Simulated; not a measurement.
# How fast states decay through K3ClO, part 2 of 3

Wanted: the complex bands of K3ClO across its gap.

PBE DFT, plane waves, PAW files (the session's first sound run).

So far, gap on the k-mesh (eV): step 2 (band edges) 1.05; step 3 (complex bands, plane (010)) 1.05.

### 4. Decay over the two-dimensional zone

Level of this step: PBE DFT, plane waves, PAW files; complex bands by layer matching along the plane's normal.

The listed points could miss the slowest state, so one energy near mid-gap is solved on a mesh of 8×8.

Input file input.yaml:

```yaml
crystal:
  lattice:
    - [5.1466880083, 0.0, 0.0]
    - [-0.0409349898, 5.1437842981, 0.0]
    - [0.0, 0.0, 5.13676547]
  atoms:
    - { symbol: K, position: [0.49977857, 0.95909176, 0.0] }
    - { symbol: K, position: [0.03099659, 0.99702411, 0.5] }
    - { symbol: K, position: [0.97094368, 0.48399, 0.0] }
    - { symbol: Cl, position: [0.4983898, 0.50162288, 0.5] }
    - { symbol: O, position: [0.99989136, 0.98596925, 0.0] }
kpoints:
  mp_grid: { grid: [5, 5, 5] }
scf:
  occupations: { method: fixed }
hamiltonian:
  xc: pbe
output:
  eigenvalues: true
  transmission: { leads: [[0, 0]], kmesh: [8, 8], e_range: [0.53, 0.54], de: 0.05 }
```

Run with:

```console
$ dft run input.yaml --threads 2 --pin off --max-ram 4096MiB --backend cpu --events-out ev --progress --plain --runs-dir out
```

Numbers of over 12 decimals in the logs are rounded to 6 here.

What it wrote:

```text
[...]
Crystal: 5 atoms, lattice volume = 135.988 Å³
Basis set: ecut = 420 eV, 2633 PW (Γ)
Bands: 25, of which v1, the nominal top of the filled ones, is band 20 counted from 1 (19 counted from 0)
Symmetry: 2 space group operations
[...]
k-points: 39 of 125 (time reversal used)
[...]
SCF iter   1: F=—  HF=-6264.697459 eV  |F-HF|=—  |Δ(HF+E_count)|=         —  Δρ=1.22e-3  dr2=5.05e-3  ethr=1.77e-3  ⟨swp⟩=4.9  Hψ=3879  notcnv=0  defer=87
[...]
SCF iter   7: F=-6264.695765 eV  HF=-6264.695765 eV  |F-HF|=2.52e-8  |Δ(HF+E_count)|=   3.54e-7  Δρ=3.29e-6  dr2=2.22e-8  ethr=2.50e-10  ⟨swp⟩=9.5  Hψ=4259  notcnv=0
SCF 1 converged in 7 iterations: F = -6264.695765 eV  dr2 = 2.22e-8
[...]
transmission: 28 of 238 steps passed
transmission: 56 of 238 steps passed
[...]
transmission: 238 of 238 steps passed
SCF converged after 7 iterations
Free energy (F): -6264.695765 eV
[...]
Internal energy: -6264.695765 eV  (E = F + TS)
E sigma→0 (E₀):  -6264.695765 eV
Fermi energy:    4.545363 eV
[...]
--- Band table (eV; the first three rows and the last of 39) ---
  k-point 0: bands = [... 16 lower, 0.7446, 4.5269, 4.5420, 4.5454, 5.6004, 7.5948, 7.6092, 9.0536, ... 1 higher]
  k-point 1: bands = [... 16 lower, 0.7301, 4.2127, 4.4958, 4.5045, 6.0631, 7.8220, 7.8617, 9.2161, ... 1 higher]
  k-point 2: bands = [... 16 lower, 0.7059, 3.7881, 4.4332, 4.4450, 6.9639, 8.0389, 8.4126, 9.6643, ... 1 higher]
  k-point 38: bands = [... 16 lower, 0.6515, 3.6636, 3.7162, 4.0708, 8.1215, 8.8178, 8.9627, 9.3240, ... 1 higher]
--- Transmission ---
  basis      : 237 plane waves across, 7 finite elements along
  points     : 34, standing for a mesh of 8 x 8
  energies   : 1 from 0.530000 to 0.530000 eV about the Fermi level; the leads are filled to 0.527494 eV, and channels, transmission and decay are at 0.530000 eV
  crystal 0  : K3O1Cl1, at the sites [0, 0], period 5.1368 Å: whole cells are its period
[...]
channels       : 0.000000e0 a spin
    conductance    : none, crystal 0 has no channel at the energies, or these end too early or step too widely for 300 K: set another output.transmission.e_range or a lower de, or, where they end at an eighth of basis.ecutwfc, a higher one
    slowest decay  : 0.1881 /Å at (0.0000, 0.0000)
```

Run time: 1.8 min. Hardware: 2 threads of AMD EPYC 7R43, shared host; peak memory 0.79 GiB; 2.8 min of CPU time.

This step gave:

```yaml
least_decay_constant_on_the_mesh: 0.1881 Å⁻¹
```

Slowest decay constant (1/Å; 0 where a channel is open) over k1 and k2. At 0.5300 eV from the Fermi level.

Ten even steps from '0' (0.188) to '9' (0.301):
```
99999999
99877789
99743479
99620269
99743479
99877789
99999999
99999999
```
Columns: k1 (b1) from -0.5 to 0.375; rows upwards: k2 (b2) from -0.5 to 0.375.

The least value on the mesh is 0.188 Å⁻¹ at +0.53 eV. At that energy the listed points give about 0.188 Å⁻¹ by interpolation, so the mesh holds no clearly slower state.

### 5. Band edges at another level, cutoff 500 eV

This step: r2SCAN DFT, plane waves, PAW files.

The edges again with r2SCAN, at the same atoms. Against that run the cutoff is 500 eV against 420.

Input file input.yaml:

```yaml
crystal:
  lattice:
    - [5.1439471788, 0.0, 0.0]
    - [0.0, 5.13676547, 0.0]
    - [-0.040956801, 0.0, 5.1465250408]
  atoms:
    - { symbol: K, position: [0.04090824, 0.0, 0.50022143] }
    - { symbol: K, position: [0.00297589, 0.5, 0.96900341] }
    - { symbol: K, position: [0.51601, 0.0, 0.02905632] }
    - { symbol: Cl, position: [0.49837712, 0.5, 0.5016102] }
    - { symbol: O, position: [0.01403075, 0.0, 0.00010864] }
kpoints:
  mp_grid: { grid: [5, 5, 5] }
  band_path: { path: [VBM, CBM], npoints: 30 }
scf:
  occupations: { method: fixed }
hamiltonian:
  xc: r2scan
output:
  eigenvalues: true
```

What it wrote:

```text
[...]
Crystal: 5 atoms, lattice volume = 135.988 Å³
Basis set: ecut = 500 eV, 3419 PW (Γ), exchange–correlation on 160×160×160 points (64 copies of the dense FFT grid, shifted against one another)
Bands: 25, of which v1, the nominal top of the filled ones, is band 20 counted from 1 (19 counted from 0)
Symmetry: 2 space group operations
[...]
k-points: 39 of 125 (time reversal used)
[...]
SCF iter   1: F=—  HF=-6284.675132 eV  |F-HF|=—  |Δ(HF+E_count)|=         —  Δρ=6.64e-3  dr2=7.09e-2  dr2_τ=5.03e-2  ethr=1.77e-3  ⟨swp⟩=4.4  Hψ=3765  notcnv=0  defer=83
[...]
SCF iter   7: F=-6284.742466 eV  HF=-6284.742466 eV  |F-HF|=1.74e-9  |Δ(HF+E_count)|=   1.07e-7  Δρ=2.73e-6  dr2=1.03e-8  dr2_τ=8.73e-10  ethr=2.50e-10  ⟨swp⟩=9.8  Hψ=4191  notcnv=0
SCF 1 converged in 7 iterations: F = -6284.742466 eV  dr2 = 1.03e-8
[...]
NSCF: frozen V_eff on 80 k-points
[...]
SCF converged after 7 iterations
Free energy (F): -6284.742466 eV
[...]
Internal energy: -6284.742466 eV  (E = F + TS)
E sigma→0 (E₀):  -6284.742466 eV
Fermi energy:    4.364046 eV
[...]
--- Band table (eV; the first three rows and the last of 39) ---
  k-point 0: bands = [... 16 lower, 0.2837, 4.3454, 4.3614, 4.3640, 5.8108, 7.7055, 7.7194, 9.3109, ... 1 higher]
  k-point 1: bands = [... 16 lower, 0.2639, 4.0352, 4.3254, 4.3256, 6.2619, 7.9511, 8.0050, 9.4421, ... 1 higher]
  k-point 2: bands = [... 16 lower, 0.2389, 3.6092, 4.2663, 4.2681, 7.1587, 8.2538, 8.5914, 9.9277, ... 1 higher]
  k-point 38: bands = [... 16 lower, 0.1944, 3.5054, 3.5268, 3.9037, 8.3521, 9.0369, 9.2182, 9.5932, ... 1 higher]
```

Elapsed: 2 min, on 2 threads; peak memory 0.65 GiB; 3.4 min of CPU time.

This step gave:

| Property | Result |
| --- | --- |
| free energy | -6284.7425 eV |
| Fermi energy | 4.364 eV |
| gap on the k-mesh | 1.447 eV |
| gap on path | 1.446 eV, by band count; negative where bands overlap |
| direct gap on path | 1.447 eV |
| edge places on path | 0, 0.05574 1/A along the path |

The electronic bands at the labelled points (eV, zero at the Fermi level (highest filled level under fixed occupations); v1 is the highest filled band, c1 the lowest empty one):

```
  point     v4     v3     v2    v1    c1    c2    c3    c4
    VBM  -4.08  -0.03  -0.01  0.00  1.47  3.36  3.37  4.95
halfway  -4.08  -0.02   0.00  0.00  1.45  3.35  3.36  4.95
    CBM  -4.08  -0.02   0.00  0.00  1.45  3.34  3.36  4.95
```

The searched edges give 1.45 eV, as on the mesh.

Between step 2 and this run (r2SCAN and cutoff 500 eV) the value for the gap on the k-mesh moves from 1.05 eV to 1.45 eV. In the generalised Kohn-Sham scheme the meta-GGA's τ-dependent potential widens gaps.

### 6. Complex bands at another level, cutoff 500 eV

This step: r2SCAN DFT, plane waves, PAW files; complex bands by layer matching along the plane's normal.

The complex bands at that level, over its own gap, at (0, 0) and (-0.0208, 0.026).

Input file input.yaml:

```yaml
crystal:
  lattice:
    - [5.1466880083, 0.0, 0.0]
    - [-0.0409349898, 5.1437842981, 0.0]
    - [0.0, 0.0, 5.13676547]
  atoms:
    - { symbol: K, position: [0.49977857, 0.95909176, 0.0] }
    - { symbol: K, position: [0.03099659, 0.99702411, 0.5] }
    - { symbol: K, position: [0.97094368, 0.48399, 0.0] }
    - { symbol: Cl, position: [0.4983898, 0.50162288, 0.5] }
    - { symbol: O, position: [0.99989136, 0.98596925, 0.0] }
kpoints:
  mp_grid: { grid: [5, 5, 5] }
scf:
  occupations: { method: fixed }
hamiltonian:
  xc: r2scan
output:
  eigenvalues: true
  transmission:
    leads: [[0, 0]]
    kpoints: [[0.0, 0.0], [-0.0208, 0.026]]
    e_range: [-1.0, 2.45]
    de: 0.06
```

What it wrote:

```text
[...]
Crystal: 5 atoms, lattice volume = 135.988 Å³
Basis set: ecut = 500 eV, 3419 PW (Γ), exchange–correlation on 160×160×160 points (64 copies of the dense FFT grid, shifted against one another)
Bands: 25, of which v1, the nominal top of the filled ones, is band 20 counted from 1 (19 counted from 0)
Symmetry: 2 space group operations
[...]
k-points: 39 of 125 (time reversal used)
[...]
SCF iter   1: F=—  HF=-6284.675132 eV  |F-HF|=—  |Δ(HF+E_count)|=         —  Δρ=6.64e-3  dr2=7.09e-2  dr2_τ=5.03e-2  ethr=1.77e-3  ⟨swp⟩=4.4  Hψ=3715  notcnv=0  defer=83
[...]
SCF iter   7: F=-6284.742466 eV  HF=-6284.742466 eV  |F-HF|=2.20e-9  |Δ(HF+E_count)|=   1.07e-7  Δρ=2.62e-6  dr2=9.39e-9  dr2_τ=8.34e-10  ethr=2.50e-10  ⟨swp⟩=9.7  Hψ=4182  notcnv=0
SCF 1 converged in 7 iterations: F = -6284.742466 eV  dr2 = 9.39e-9
[...]
transmission: 7 of 14 steps passed
transmission: 14 of 14 steps passed
SCF converged after 7 iterations
Free energy (F): -6284.742466 eV
[...]
Internal energy: -6284.742466 eV  (E = F + TS)
E sigma→0 (E₀):  -6284.742466 eV
Fermi energy:    4.364051 eV
[...]
--- Band table (eV; the first three rows and the last of 39) ---
  k-point 0: bands = [... 16 lower, 0.2837, 4.3454, 4.3614, 4.3641, 5.8108, 7.7055, 7.7194, 9.3109, ... 1 higher]
  k-point 1: bands = [... 16 lower, 0.2698, 4.0452, 4.3154, 4.3247, 6.2634, 7.9512, 7.9733, 9.4805, ... 1 higher]
  k-point 2: bands = [... 16 lower, 0.2464, 3.6216, 4.2535, 4.2660, 7.1594, 8.2422, 8.5178, 9.9471, ... 1 higher]
  k-point 38: bands = [... 16 lower, 0.1917, 3.4918, 3.5444, 3.8981, 8.3615, 9.0488, 9.2294, 9.5955, ... 1 higher]
--- Transmission ---
  basis      : 277 plane waves across, 7 finite elements along
  points     : 2, as listed
[...]
crystal 0  : K3O1Cl1, at the sites [0, 0], period 5.1368 Å: whole cells are its period
[...]
channels       : 0.000000e0 a spin
[...]
slowest decay  : 0.2288 /Å at (0.0000, 0.0000)
```

Elapsed: 75 s, on 2 threads; peak memory 1.1 GiB; 2.3 min of CPU time.

Numbers from this step:

- level to which the leads are filled: 0.7234 eV from the Fermi level
- decay constant at the filling level, zone centre: 0.2288 Å⁻¹
- decay constant at the filling level, slowest listed point: 0.2288 Å⁻¹

K parallel (0, 0); values up to 1.5 1/Å, a degenerate pair printed once or twice; energies at which all values exceed this have no row. The Im kz of the slowest decaying states by energy, zero at the highest filled level on the SCF mesh:

```
energy (eV)  decay 1 (Å⁻¹)  decay 2 (Å⁻¹)  decay 3 (Å⁻¹)  decay 4 (Å⁻¹)
     -1.000          0.196          0.482          0.780          0.788
     -0.820         0.0459          0.475          0.720          0.729
     -0.580          0.465          0.620          0.631          0.802
     -0.400          0.455          0.516          0.530          0.784
     -0.220          0.341          0.365          0.444          0.765
      0.020         0.0657          0.165          0.185          0.427
      0.200          0.166          0.409          0.415          0.719
      0.380          0.208          0.426          0.476          0.501
      0.620          0.230          0.413          0.539          0.575
      0.800          0.226          0.413          0.564          0.619
      0.980          0.206          0.417          0.581          0.617
      1.220          0.154          0.424          0.596          0.610
      1.400         0.0723          0.428          0.600          0.602
      1.580          0.431          0.588          0.592          0.972
      1.820          0.429          0.554          0.579          0.585
      2.000          0.422          0.522          0.570          0.581
      2.180          0.409          0.488          0.562          0.574
      2.420          0.381          0.438          0.553          0.562
```

K parallel (0, 0). Re kz of states that move upwards against energy, zero at the highest filled level on the SCF mesh:

```
energy (eV)  channel 1 (Å⁻¹)  channel 2 (Å⁻¹)  channel 3 (Å⁻¹)
      -1.00                -                -                -
      -0.88                -                -                -
      -0.82                -                -                -
      -0.70           -0.454                -                -
      -0.64           -0.413                -                -
      -0.52           -0.345                -                -
      -0.46           -0.315                -                -
      -0.34           -0.255                -                -
      -0.28           -0.225                -                -
      -0.16           -0.159                -                -
      -0.10           -0.501           -0.433           -0.120
       0.02                -                -                -
       0.08                -                -                -
       0.20                -                -                -
       0.32                -                -                -
       0.38                -                -                -
       0.50                -                -                -
       0.56                -                -                -
       0.68                -                -                -
       0.74                -                -                -
       0.86                -                -                -
       0.92                -                -                -
       1.04                -                -                -
       1.10                -                -                -
       1.22                -                -                -
       1.34                -                -                -
       1.40                -                -                -
       1.52           0.0929                -                -
       1.58            0.127                -                -
       1.70            0.178                -                -
       1.76            0.199                -                -
       1.88            0.239                -                -
       1.94            0.257                -                -
       2.06            0.291                -                -
       2.12            0.308                -                -
       2.24            0.340                -                -
       2.30            0.356                -                -
       2.42            0.387                -                -
```

K parallel (-0.0208, 0.026); values up to 1.5 1/Å, a degenerate pair printed once or twice; energies at which all values exceed this have no row. Table of Im kz of the slowest decaying states by energy, zero at the highest filled level on the SCF mesh:

```
energy (eV)  decay 1 (Å⁻¹)  decay 2 (Å⁻¹)  decay 3 (Å⁻¹)  decay 4 (Å⁻¹)
      -1.00          0.196          0.483          0.776          0.789
      -0.82         0.0447          0.476          0.716          0.729
      -0.64          0.468          0.643          0.659          0.809
      -0.46          0.459          0.549          0.569          0.790
      -0.34          0.452          0.462          0.488          0.778
      -0.16          0.189          0.268          0.440          0.759
       0.02         0.0735          0.138          0.234          0.425
       0.20          0.167          0.402          0.423          0.719
       0.38          0.210          0.430          0.478          0.500
       0.56          0.229          0.417          0.528          0.559
       0.68          0.232          0.414          0.549          0.595
       0.86          0.224          0.415          0.571          0.620
       1.04          0.200          0.419          0.586          0.617
       1.22          0.159          0.424          0.596          0.611
       1.40         0.0829          0.429          0.601          0.603
       1.58          0.431          0.589          0.593          0.972
       1.76          0.430          0.568          0.583          0.583
       1.88          0.428          0.546          0.577          0.584
       2.06          0.419          0.514          0.568          0.579
       2.24          0.404          0.479          0.561          0.572
       2.42          0.382          0.441          0.554          0.563
```

K parallel (-0.0208, 0.026). Table of Re kz of states that move upwards by energy, zero at the highest filled level on the SCF mesh:

```
energy (eV)  channel 1 (Å⁻¹)  channel 2 (Å⁻¹)  channel 3 (Å⁻¹)
      -1.00                -                -                -
      -0.88                -                -                -
      -0.76           -0.506                -                -
      -0.64           -0.413                -                -
      -0.52           -0.345                -                -
      -0.40           -0.284                -                -
      -0.28           -0.224                -                -
      -0.16           -0.158                -                -
      -0.04           -0.262           -0.147          -0.0563
       0.02                -                -                -
       0.08                -                -                -
       0.20                -                -                -
       0.32                -                -                -
       0.44                -                -                -
       0.56                -                -                -
       0.68                -                -                -
       0.74                -                -                -
       0.86                -                -                -
       0.98                -                -                -
       1.10                -                -                -
       1.22                -                -                -
       1.34                -                -                -
       1.46                -                -                -
       1.58            0.120                -                -
       1.70            0.173                -                -
       1.82            0.216                -                -
       1.94            0.254                -                -
       2.06            0.288                -                -
       2.18            0.321                -                -
       2.30            0.353                -                -
       2.42            0.384                -                -
```

At the listed wavevectors the last open channel is at -0.04 eV and the next at +1.46 eV on the grid. At +0.74 eV, the grid energy nearest the filling level (the middle of the gap on the SCF mesh), the slowest state at the listed wavevectors decays with κ = 0.229 Å⁻¹, its amplitude falling by e over 4.4 Å; the first such run, plane (010), gave 0.187 Å⁻¹ over as many of its listed wavevectors.

[end of part 2 of 3]

[Logs are printed without paths, hosts, clocks, repeated set-up lines and the standing remarks that a program may print on its own settings, such as how far it seeks lower states.]

[Hosts, paths, dates, database ids (printed as entryN), source tags and the programs' standing remarks are cut or masked in the printed files.]
